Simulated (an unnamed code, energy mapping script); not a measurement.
**FeBiO3 monolayer: J from the energies of magnetic orders**

Aim: the exchange couplings of FeBiO3 monolayer from the energies of a few collinear orders, and the ordering temperature that they give.

Program: the unnamed code. Level of theory: LDA with U = 0.9 eV on Fe d, ortho-atomic projectors; plane waves, U on orthogonalised atomic orbitals unless named otherwise, collinear spin, no spin–orbit coupling. Results are calculated unless marked as measured.

Most raw output is cut from this account.

### 1. The structure

The cell holds 5 atoms: 1 Fe, 1 Bi and 3 O. Cell: a = 3.751 Å, b = 3.751 Å, c = 18.941 Å, α = 90.0°, β = 90.0°, γ = 90.0°. It derives from FeBiO3. one layer cut from the bulk crystal, unrelaxed, 15 A of vacuum. Vacuum lies along c.

The cell comes from a database of computed structures, and need not be the one that the compound takes in experiment.

The U corrects the self-interaction that lets semilocal functionals spread d and f electrons too far. Its value here is typed, not computed.

### 2. A first run with parallel moments

One run in the crystal's own cell, under LDA with U = 3.6 eV on Fe d, ortho-atomic projectors, shows which elements keep a moment. Transition or f elements with 0.3 μB or more enter the spin model; moments induced on other atoms do not.

input.yaml

```yaml
crystal:
  lattice:
    - [3.751415, 0.0, 0.0]
    - [0.0, 3.751415, 0.0]
    - [0.0, 0.0, 18.940944]
  atoms:
    - { symbol: Fe, position: [0.0, 0.0, 0.506095], spin: 4.0 }
    - { symbol: Bi, position: [0.5, 0.5, 0.395968] }
    - { symbol: O, position: [0.0, 0.0, 0.604032] }
    - { symbol: O, position: [0.5, 0.0, 0.468545] }
    - { symbol: O, position: [0.0, 0.5, 0.468545] }
magnetization:
  spin_polarized: true
kpoints:
  mp_grid: { grid: [7, 7, 1] }
hamiltonian:
  xc: lda
  hubbard:
    sites: [{ species: Fe, l: d, u_eff: 3.6 }]
    projectors: ortho-atomic
scf:
  occupations: { method: fermi_dirac, width: 0.05 }
output:
  eigenvalues: true
```

Started as:

```bash
dft run input.yaml --threads 4 --pin off --max-ram 8192MiB --backend cpu --events-out ev --progress --plain --runs-dir out
```

It took 15 s on 4 threads of Arm Neoverse V2, shared host; peak memory 0.6 GiB; 55 s of CPU time.

Spin moment in the sphere by atom:

```csv
atom,spin moment in the sphere (μB)
Fe1,3.36
Bi2,-0.01
O3,0.14
O4,0.04
O5,0.04
```

The run ends ferromagnetic; Fe carries the moments.

### 3. A run to fix the orbital filling

A corrected shell can settle in several orbital fillings. One parallel run, with an occupation width a fifth wider than the orders use, therefore is to supply the occupation matrices. All orders start from them.

input.yaml, the sections that differ from step 2:

```yaml
kpoints:
  mp_grid: { grid: [10, 10, 1] }
hamiltonian:
  xc: lda
  hubbard:
    sites: [{ species: Fe, l: d, u_eff: 0.9 }]
    projectors: ortho-atomic
scf:
  occupations: { method: fermi_dirac, width: 0.06 }
# crystal, magnetization, output: as in step 2
```

Run time: 3.2 min. Hardware: 4 threads; peak memory 1.5 GiB; 13 min of CPU time.

Read from the output:

```yaml
final_state: ferromagnetic
electrons_in_the_corrected_shells: 6.311 e
largest_moment: 2.876 μB
```

### 4. Parallel start in cell A (10 atoms)

The parallel order is the zero of energy for this cell and mesh.

input.yaml

```yaml
crystal:
  lattice:
    - [3.751415, 0.0, 0.0]
    - [0.0, 7.50283, 0.0]
    - [0.0, 0.0, 18.940944]
  atoms:
    - { symbol: Fe, position: [0.0, 0.0, 0.506095], spin: 4.0 }
    - { symbol: Fe, position: [0.0, 0.5, 0.506095], spin: 4.0 }
    - { symbol: Bi, position: [0.5, 0.25, 0.395968] }
    - { symbol: Bi, position: [0.5, 0.75, 0.395968] }
    - { symbol: O, position: [0.0, 0.0, 0.604032] }
    - { symbol: O, position: [0.0, 0.5, 0.604032] }
    - { symbol: O, position: [0.5, 0.0, 0.468545] }
    - { symbol: O, position: [0.5, 0.5, 0.468545] }
    - { symbol: O, position: [0.0, 0.25, 0.468545] }
    - { symbol: O, position: [0.0, 0.75, 0.468545] }
magnetization:
  spin_polarized: true
kpoints:
  mp_grid: { grid: [10, 5, 1] }
hamiltonian:
  xc: lda
  hubbard:
    sites:
      - { species: Fe, l: d, u_eff: 0.9 }
      - { site: 0, l: d, u_eff: 0.9, starting_ns: [{ spin: up, occupation_matrix: fe1_major }, { spin: down, occupation_matrix: fe1_minor }] }
      - { site: 1, l: d, u_eff: 0.9, starting_ns: [{ spin: up, occupation_matrix: fe1_major }, { spin: down, occupation_matrix: fe1_minor }] }
    projectors: ortho-atomic
    occupation_matrices:
      fe1_major:
        matrix:
          - [0.911, 0.0, 0.0, 0.0, 0.0]
          - [0.0, 0.962, 0.0, 0.0, 0.0]
          - [0.0, 0.0, 0.962, 0.0, 0.0]
          - [0.0, 0.0, 0.0, 0.89, 0.0]
          - [0.0, 0.0, 0.0, 0.0, 0.992]
      fe1_minor:
        matrix:
          - [0.383, 0.0, 0.0, 0.0, 0.0]
          - [0.0, 0.427, 0.0, 0.0, 0.0]
          - [0.0, 0.0, 0.427, 0.0, 0.0]
          - [0.0, 0.0, 0.0, 0.279, 0.0]
          - [0.0, 0.0, 0.0, 0.0, 0.078]
scf:
  occupations: { method: fermi_dirac, width: 0.05 }
output:
  eigenvalues: true
  write_density: true
  write_potential: true
  elf: true
  volumetric_format: npy
```

Run time: 99 s. Hardware: 4 threads; peak memory 2 GiB; 6.3 min of CPU time.

Spin moment in the sphere by atom:

```
atom  spin moment in the sphere (μB)
 Fe1                            2.87
 Fe2                            2.87
 Bi3                            0.01
 Bi4                            0.01
  O5                            0.57
  O6                            0.57
  O7                            0.03
  O8                            0.03
  O9                            0.03
 O10                            0.03
```

The run ends ferromagnetic.

Spin density in the cb plane at fractional x = 0.000, with atoms of Fe and O within 0.2 Å of it.

Ten even steps from '0' (0.0 e/Å³) to '9' (6.1 e/Å³), each cell a mean:
```
00000000000000000000026200100000000000000000
00000000000000000000000000000000000000000000
00000000000000000000000000000000000000000000
00000000000000000000000000000000000000000000
00000000000000000000000000000000000000000000
00000000000000000000000000000000000000000000
00000000000000000000000000000000000000000000
00000000000000000000025200100000000000000000
00000000000000000000039300100000000000000000
00000000000000000000012100000000000000000000
00000000000000000000000000000000000000000000
00000000000000000000000000000000000000000000
00000000000000000000000000000000000000000000
00000000000000000000000000000000000000000000
00000000000000000000000000000000000000000000
00000000000000000000002000000000000000000000
00000000000000000000039300100000000000000000
```
Columns run along c (18.9 Å), rows up along b (7.5 Å). Atoms in or near the plane, at fractional coordinates: Fe at (0.51, 0.00), Fe at (0.51, 0.50), O at (0.60, 0.00), O at (0.60, 0.50), O at (0.47, 0.25), O at (0.47, 0.75).

ELF in the cb plane at fractional x = 0.000, with atoms of Fe and O within 0.2 Å of it. It is the smooth field of the valence electrons, not physical close to the nuclei.

Ten even steps from '0' (0.00) to '9' (0.83), each cell a mean:
```
00000000000001111001268538899620000000000000
00000000000000111012223227997410000000000000
00000000000000111127884113443100000000000000
00000000000000111159788300000000000000000000
00000000000000111159789300000000000000000000
00000000000000111137885112443100000000000000
00000000000000111012323227997310000000000000
00000000000001111001258538899620000000000000
00000000000001111001279638689620000000000000
00000000000001111001145428998510000000000000
00000000000000111114542125775200000000000000
00000000000000111148997201221000000000000000
00000000000000111159579400000000000000000000
00000000000000111148997201111000000000000000
00000000000000111114642125775200000000000000
00000000000001111001135428998510000000000000
00000000000001111001279638689620000000000000
```
Columns run along c (18.9 Å), rows up along b (7.5 Å). Atoms in or near the plane, at fractional coordinates: Fe at (0.51, 0.00), Fe at (0.51, 0.50), O at (0.60, 0.00), O at (0.60, 0.50), O at (0.47, 0.25), O at (0.47, 0.75).

### 5. Run 2 (compensated +−; cell A, 10 atoms)

This order reverses 2 of the 4 neighbours at 3.75 Å and 4 of the 4 neighbours at 5.30 Å, counted for an average magnetic atom.

Changes to input.yaml since step 4:

```diff
@@ -7,3 +7,3 @@
     - { symbol: Fe, position: [0.0, 0.0, 0.506095], spin: 4.0 }
-    - { symbol: Fe, position: [0.0, 0.5, 0.506095], spin: 4.0 }
+    - { symbol: Fe, position: [0.0, 0.5, 0.506095], spin: -4.0 }
     - { symbol: Bi, position: [0.5, 0.25, 0.395968] }
@@ -26,3 +26,3 @@
       - { site: 0, l: d, u_eff: 0.9, starting_ns: [{ spin: up, occupation_matrix: fe1_major }, { spin: down, occupation_matrix: fe1_minor }] }
-      - { site: 1, l: d, u_eff: 0.9, starting_ns: [{ spin: up, occupation_matrix: fe1_major }, { spin: down, occupation_matrix: fe1_minor }] }
+      - { site: 1, l: d, u_eff: 0.9, starting_ns: [{ spin: up, occupation_matrix: fe1_minor }, { spin: down, occupation_matrix: fe1_major }] }
     projectors: ortho-atomic
```

It took 55 s on 4 threads; peak memory 1.9 GiB.

Spin moment in the sphere by atom:

```
atom  spin moment in the sphere (μB)
 Fe1                            2.89
 Fe2                           -2.89
 Bi3                            0.00
 Bi4                            0.00
  O5                            0.57
  O6                           -0.57
  O7                            0.01
  O8                           -0.01
  O9                            0.00
 O10                            0.00
```

The run ends antiferromagnetic, 32.53 meV a magnetic atom below the parallel order of its cell (energies taken at zero occupation width, not the printed F).

Spin density in the cb plane at fractional x = 0.000, with atoms of Fe and O within 0.2 Å of it.

Ten even steps from '0' (-6.1 e/Å³) to '9' (5.9 e/Å³), each cell a mean:
```
55555555555555555555568655555555555555555555
55555555555555555555555555555555555555555555
55555555555555555555555555555555555555555555
55555555555555555555555555555555555555555555
55555555555555555555455555555555555555555555
55555555555555555555555555555555555555555555
55555555555555555555544455445555555555555555
55555555555555555555432354445555555555555555
55555555555555555555430344445555555555555555
55555555555555555555443455445555555555555555
55555555555555555555554555555555555555555555
55555555555555555555455555555555555555555555
55555555555555555555555555555555555555555555
55555555555555555555555555555555555555555555
55555555555555555555555555555555555555555555
55555555555555555555556555555555555555555555
55555555555555555555569655555555555555555555
```
Columns run along c (18.9 Å), rows up along b (7.5 Å). Atoms in or near the plane, at fractional coordinates: Fe at (0.51, 0.00), Fe at (0.51, 0.50), O at (0.60, 0.00), O at (0.60, 0.50), O at (0.47, 0.25), O at (0.47, 0.75).

ELF in the cb plane at fractional x = 0.000, with atoms of Fe and O within 0.2 Å of it. It is the smooth field of the valence electrons, not physical close to the nuclei.

Ten even steps from '0' (0.00) to '9' (0.83), each cell a mean:
```
00000000000000110001268538899620000000000000
00000000000000111012223227997410000000000000
00000000000000111127874113453100000000000000
00000000000000111159788300000000000000000000
00000000000000111159688300000000000000000000
00000000000000111137885112443100000000000000
00000000000000111012323227997310000000000000
00000000000000110001258538899610000000000000
00000000000001110001279638689620000000000000
00000000000000111001145428998510000000000000
00000000000000111114542115775200000000000000
00000000000000111148997201221000000000000000
00000000000000111159579400000000000000000000
00000000000000111148997201111000000000000000
00000000000000111114642115775200000000000000
00000000000000111001135428998510000000000000
00000000000001110001279638689620000000000000
```
Columns run along c (18.9 Å), rows up along b (7.5 Å). Atoms in or near the plane, at fractional coordinates: Fe at (0.51, 0.00), Fe at (0.51, 0.50), O at (0.60, 0.00), O at (0.60, 0.50), O at (0.47, 0.25), O at (0.47, 0.75).

### 6. Parallel start in cell B (10 atoms)

A new cell needs its own zero of energy.

This run holds the same structure in another cell (a 3.751 → 5.305 Å, γ 90.0 → 45.0°).

input.yaml

```yaml
crystal:
  lattice:
    - [3.751415, 3.751415, 0.0]
    - [0.0, 7.50283, 0.0]
    - [0.0, 0.0, 18.940944]
  atoms:
    - { symbol: Fe, position: [0.0, 0.0, 0.506095], spin: 4.0 }
    - { symbol: Fe, position: [0.0, 0.5, 0.506095], spin: 4.0 }
    - { symbol: Bi, position: [0.5, 0.0, 0.395968] }
    - { symbol: Bi, position: [0.5, 0.5, 0.395968] }
    - { symbol: O, position: [0.0, 0.0, 0.604032] }
    - { symbol: O, position: [0.0, 0.5, 0.604032] }
    - { symbol: O, position: [0.5, 0.75, 0.468545] }
    - { symbol: O, position: [0.5, 0.25, 0.468545] }
    - { symbol: O, position: [0.0, 0.25, 0.468545] }
    - { symbol: O, position: [0.0, 0.75, 0.468545] }
magnetization:
  spin_polarized: true
kpoints:
  mp_grid: { grid: [10, 10, 1] }
hamiltonian:
  xc: lda
  hubbard:
    sites:
      - { species: Fe, l: d, u_eff: 0.9 }
      - { site: 0, l: d, u_eff: 0.9, starting_ns: [{ spin: up, occupation_matrix: fe1_major }, { spin: down, occupation_matrix: fe1_minor }] }
      - { site: 1, l: d, u_eff: 0.9, starting_ns: [{ spin: up, occupation_matrix: fe1_major }, { spin: down, occupation_matrix: fe1_minor }] }
    projectors: ortho-atomic
    occupation_matrices:
      fe1_major:
        matrix:
          - [0.911, 0.0, 0.0, 0.0, 0.0]
          - [0.0, 0.962, 0.0, 0.0, 0.0]
          - [0.0, 0.0, 0.962, 0.0, 0.0]
          - [0.0, 0.0, 0.0, 0.89, 0.0]
          - [0.0, 0.0, 0.0, 0.0, 0.992]
      fe1_minor:
        matrix:
          - [0.383, 0.0, 0.0, 0.0, 0.0]
          - [0.0, 0.427, 0.0, 0.0, 0.0]
          - [0.0, 0.0, 0.427, 0.0, 0.0]
          - [0.0, 0.0, 0.0, 0.279, 0.0]
          - [0.0, 0.0, 0.0, 0.0, 0.078]
scf:
  occupations: { method: fermi_dirac, width: 0.05 }
output:
  eigenvalues: true
```

The job ended after 98 s (4 threads; peak memory 1.8 GiB; 6.3 min of CPU time).

The run ends ferromagnetic. For each magnetic atom its energy differs from the parallel run of the first cell by -2.84 meV, an error that one common reference would have brought in.

### 7. Compensated +− start in cell B (10 atoms)

This order reverses 4 of the 4 neighbours at 3.75 Å and 0 of the 4 neighbours at 5.30 Å, counted for an average magnetic atom.

Changes to input.yaml since step 6:

```diff
@@ -7,3 +7,3 @@
     - { symbol: Fe, position: [0.0, 0.0, 0.506095], spin: 4.0 }
-    - { symbol: Fe, position: [0.0, 0.5, 0.506095], spin: 4.0 }
+    - { symbol: Fe, position: [0.0, 0.5, 0.506095], spin: -4.0 }
     - { symbol: Bi, position: [0.5, 0.0, 0.395968] }
@@ -26,3 +26,3 @@
       - { site: 0, l: d, u_eff: 0.9, starting_ns: [{ spin: up, occupation_matrix: fe1_major }, { spin: down, occupation_matrix: fe1_minor }] }
-      - { site: 1, l: d, u_eff: 0.9, starting_ns: [{ spin: up, occupation_matrix: fe1_major }, { spin: down, occupation_matrix: fe1_minor }] }
+      - { site: 1, l: d, u_eff: 0.9, starting_ns: [{ spin: up, occupation_matrix: fe1_minor }, { spin: down, occupation_matrix: fe1_major }] }
     projectors: ortho-atomic
```

Wall time 55 s (4 threads); peak memory 1.7 GiB.

The run ends antiferromagnetic, 53.28 meV a magnetic atom below the parallel order of its cell (energies taken at zero occupation width, not the printed F).

### 8. Run 5 (parallel; cell C, 15 atoms)

The parallel order again, as the reference for this cell.

input.yaml

```yaml
crystal:
  lattice:
    - [3.751415, 0.0, 0.0]
    - [0.0, 11.254245, 0.0]
    - [0.0, 0.0, 18.940944]
  atoms:
    - { symbol: Fe, position: [0.0, 0.0, 0.506095], spin: 4.0 }
    - { symbol: Fe, position: [0.0, 0.333333333, 0.506095], spin: 4.0 }
    - { symbol: Fe, position: [0.0, 0.666666667, 0.506095], spin: 4.0 }
    - { symbol: Bi, position: [0.5, 0.166666667, 0.395968] }
    - { symbol: Bi, position: [0.5, 0.5, 0.395968] }
    - { symbol: Bi, position: [0.5, 0.833333333, 0.395968] }
    - { symbol: O, position: [0.0, 0.0, 0.604032] }
    - { symbol: O, position: [0.0, 0.333333333, 0.604032] }
    - { symbol: O, position: [0.0, 0.666666667, 0.604032] }
    - { symbol: O, position: [0.5, 0.0, 0.468545] }
    - { symbol: O, position: [0.5, 0.333333333, 0.468545] }
    - { symbol: O, position: [0.5, 0.666666667, 0.468545] }
    - { symbol: O, position: [0.0, 0.166666667, 0.468545] }
    - { symbol: O, position: [0.0, 0.5, 0.468545] }
    - { symbol: O, position: [0.0, 0.833333333, 0.468545] }
magnetization:
  spin_polarized: true
kpoints:
  mp_grid: { grid: [10, 4, 1] }
hamiltonian:
  xc: lda
  hubbard:
    sites:
      - { species: Fe, l: d, u_eff: 0.9 }
      - { site: 0, l: d, u_eff: 0.9, starting_ns: [{ spin: up, occupation_matrix: fe1_major }, { spin: down, occupation_matrix: fe1_minor }] }
      - { site: 1, l: d, u_eff: 0.9, starting_ns: [{ spin: up, occupation_matrix: fe1_major }, { spin: down, occupation_matrix: fe1_minor }] }
      - { site: 2, l: d, u_eff: 0.9, starting_ns: [{ spin: up, occupation_matrix: fe1_major }, { spin: down, occupation_matrix: fe1_minor }] }
    projectors: ortho-atomic
    occupation_matrices:
      fe1_major:
        matrix:
          - [0.911, 0.0, 0.0, 0.0, 0.0]
          - [0.0, 0.962, 0.0, 0.0, 0.0]
          - [0.0, 0.0, 0.962, 0.0, 0.0]
          - [0.0, 0.0, 0.0, 0.89, 0.0]
          - [0.0, 0.0, 0.0, 0.0, 0.992]
      fe1_minor:
        matrix:
          - [0.383, 0.0, 0.0, 0.0, 0.0]
          - [0.0, 0.427, 0.0, 0.0, 0.0]
          - [0.0, 0.0, 0.427, 0.0, 0.0]
          - [0.0, 0.0, 0.0, 0.279, 0.0]
          - [0.0, 0.0, 0.0, 0.0, 0.078]
scf:
  occupations: { method: fermi_dirac, width: 0.05 }
output:
  eigenvalues: true
```

Wall time 3.5 min (4 threads); peak memory 3.3 GiB; 13 min of CPU time.

The run ends ferromagnetic. For each magnetic atom its energy differs from the parallel run of the first cell by -1.98 meV, an error that one common reference would have brought in.

### 9. Order 6: uncompensated ++−, cell C of 15 atoms

This order reverses 1.33 of the 4 neighbours at 3.75 Å and 2.67 of the 4 neighbours at 5.30 Å, counted for an average magnetic atom.

Changes to input.yaml since step 8:

```diff
@@ -8,3 +8,3 @@
     - { symbol: Fe, position: [0.0, 0.333333333, 0.506095], spin: 4.0 }
-    - { symbol: Fe, position: [0.0, 0.666666667, 0.506095], spin: 4.0 }
+    - { symbol: Fe, position: [0.0, 0.666666667, 0.506095], spin: -4.0 }
     - { symbol: Bi, position: [0.5, 0.166666667, 0.395968] }
@@ -32,3 +32,3 @@
       - { site: 1, l: d, u_eff: 0.9, starting_ns: [{ spin: up, occupation_matrix: fe1_major }, { spin: down, occupation_matrix: fe1_minor }] }
-      - { site: 2, l: d, u_eff: 0.9, starting_ns: [{ spin: up, occupation_matrix: fe1_major }, { spin: down, occupation_matrix: fe1_minor }] }
+      - { site: 2, l: d, u_eff: 0.9, starting_ns: [{ spin: up, occupation_matrix: fe1_minor }, { spin: down, occupation_matrix: fe1_major }] }
     projectors: ortho-atomic
```

Wall time 4.5 min (4 threads); peak memory 3.3 GiB; 17 min of CPU time.

The run ends ferrimagnetic, 32.21 meV a magnetic atom below the parallel order of its cell (energies taken at zero occupation width, not the printed F).

[end of part 1 of 2]

[Logs and program files are shortened in this print: banners, set-up blocks, solver, clock and traceback lines can be left out without a mark of their own.]

[Logs are printed without paths, hosts, clocks, repeated set-up lines and the standing remarks that a program may print on its own settings, such as how far it seeks lower states.]

[Hosts, paths, dates, database ids (printed as entryN), source tags and the programs' standing remarks are cut or masked in the printed files.]

[Where a cell is said to come from a database of computed structures, the database is the Materials Project.]
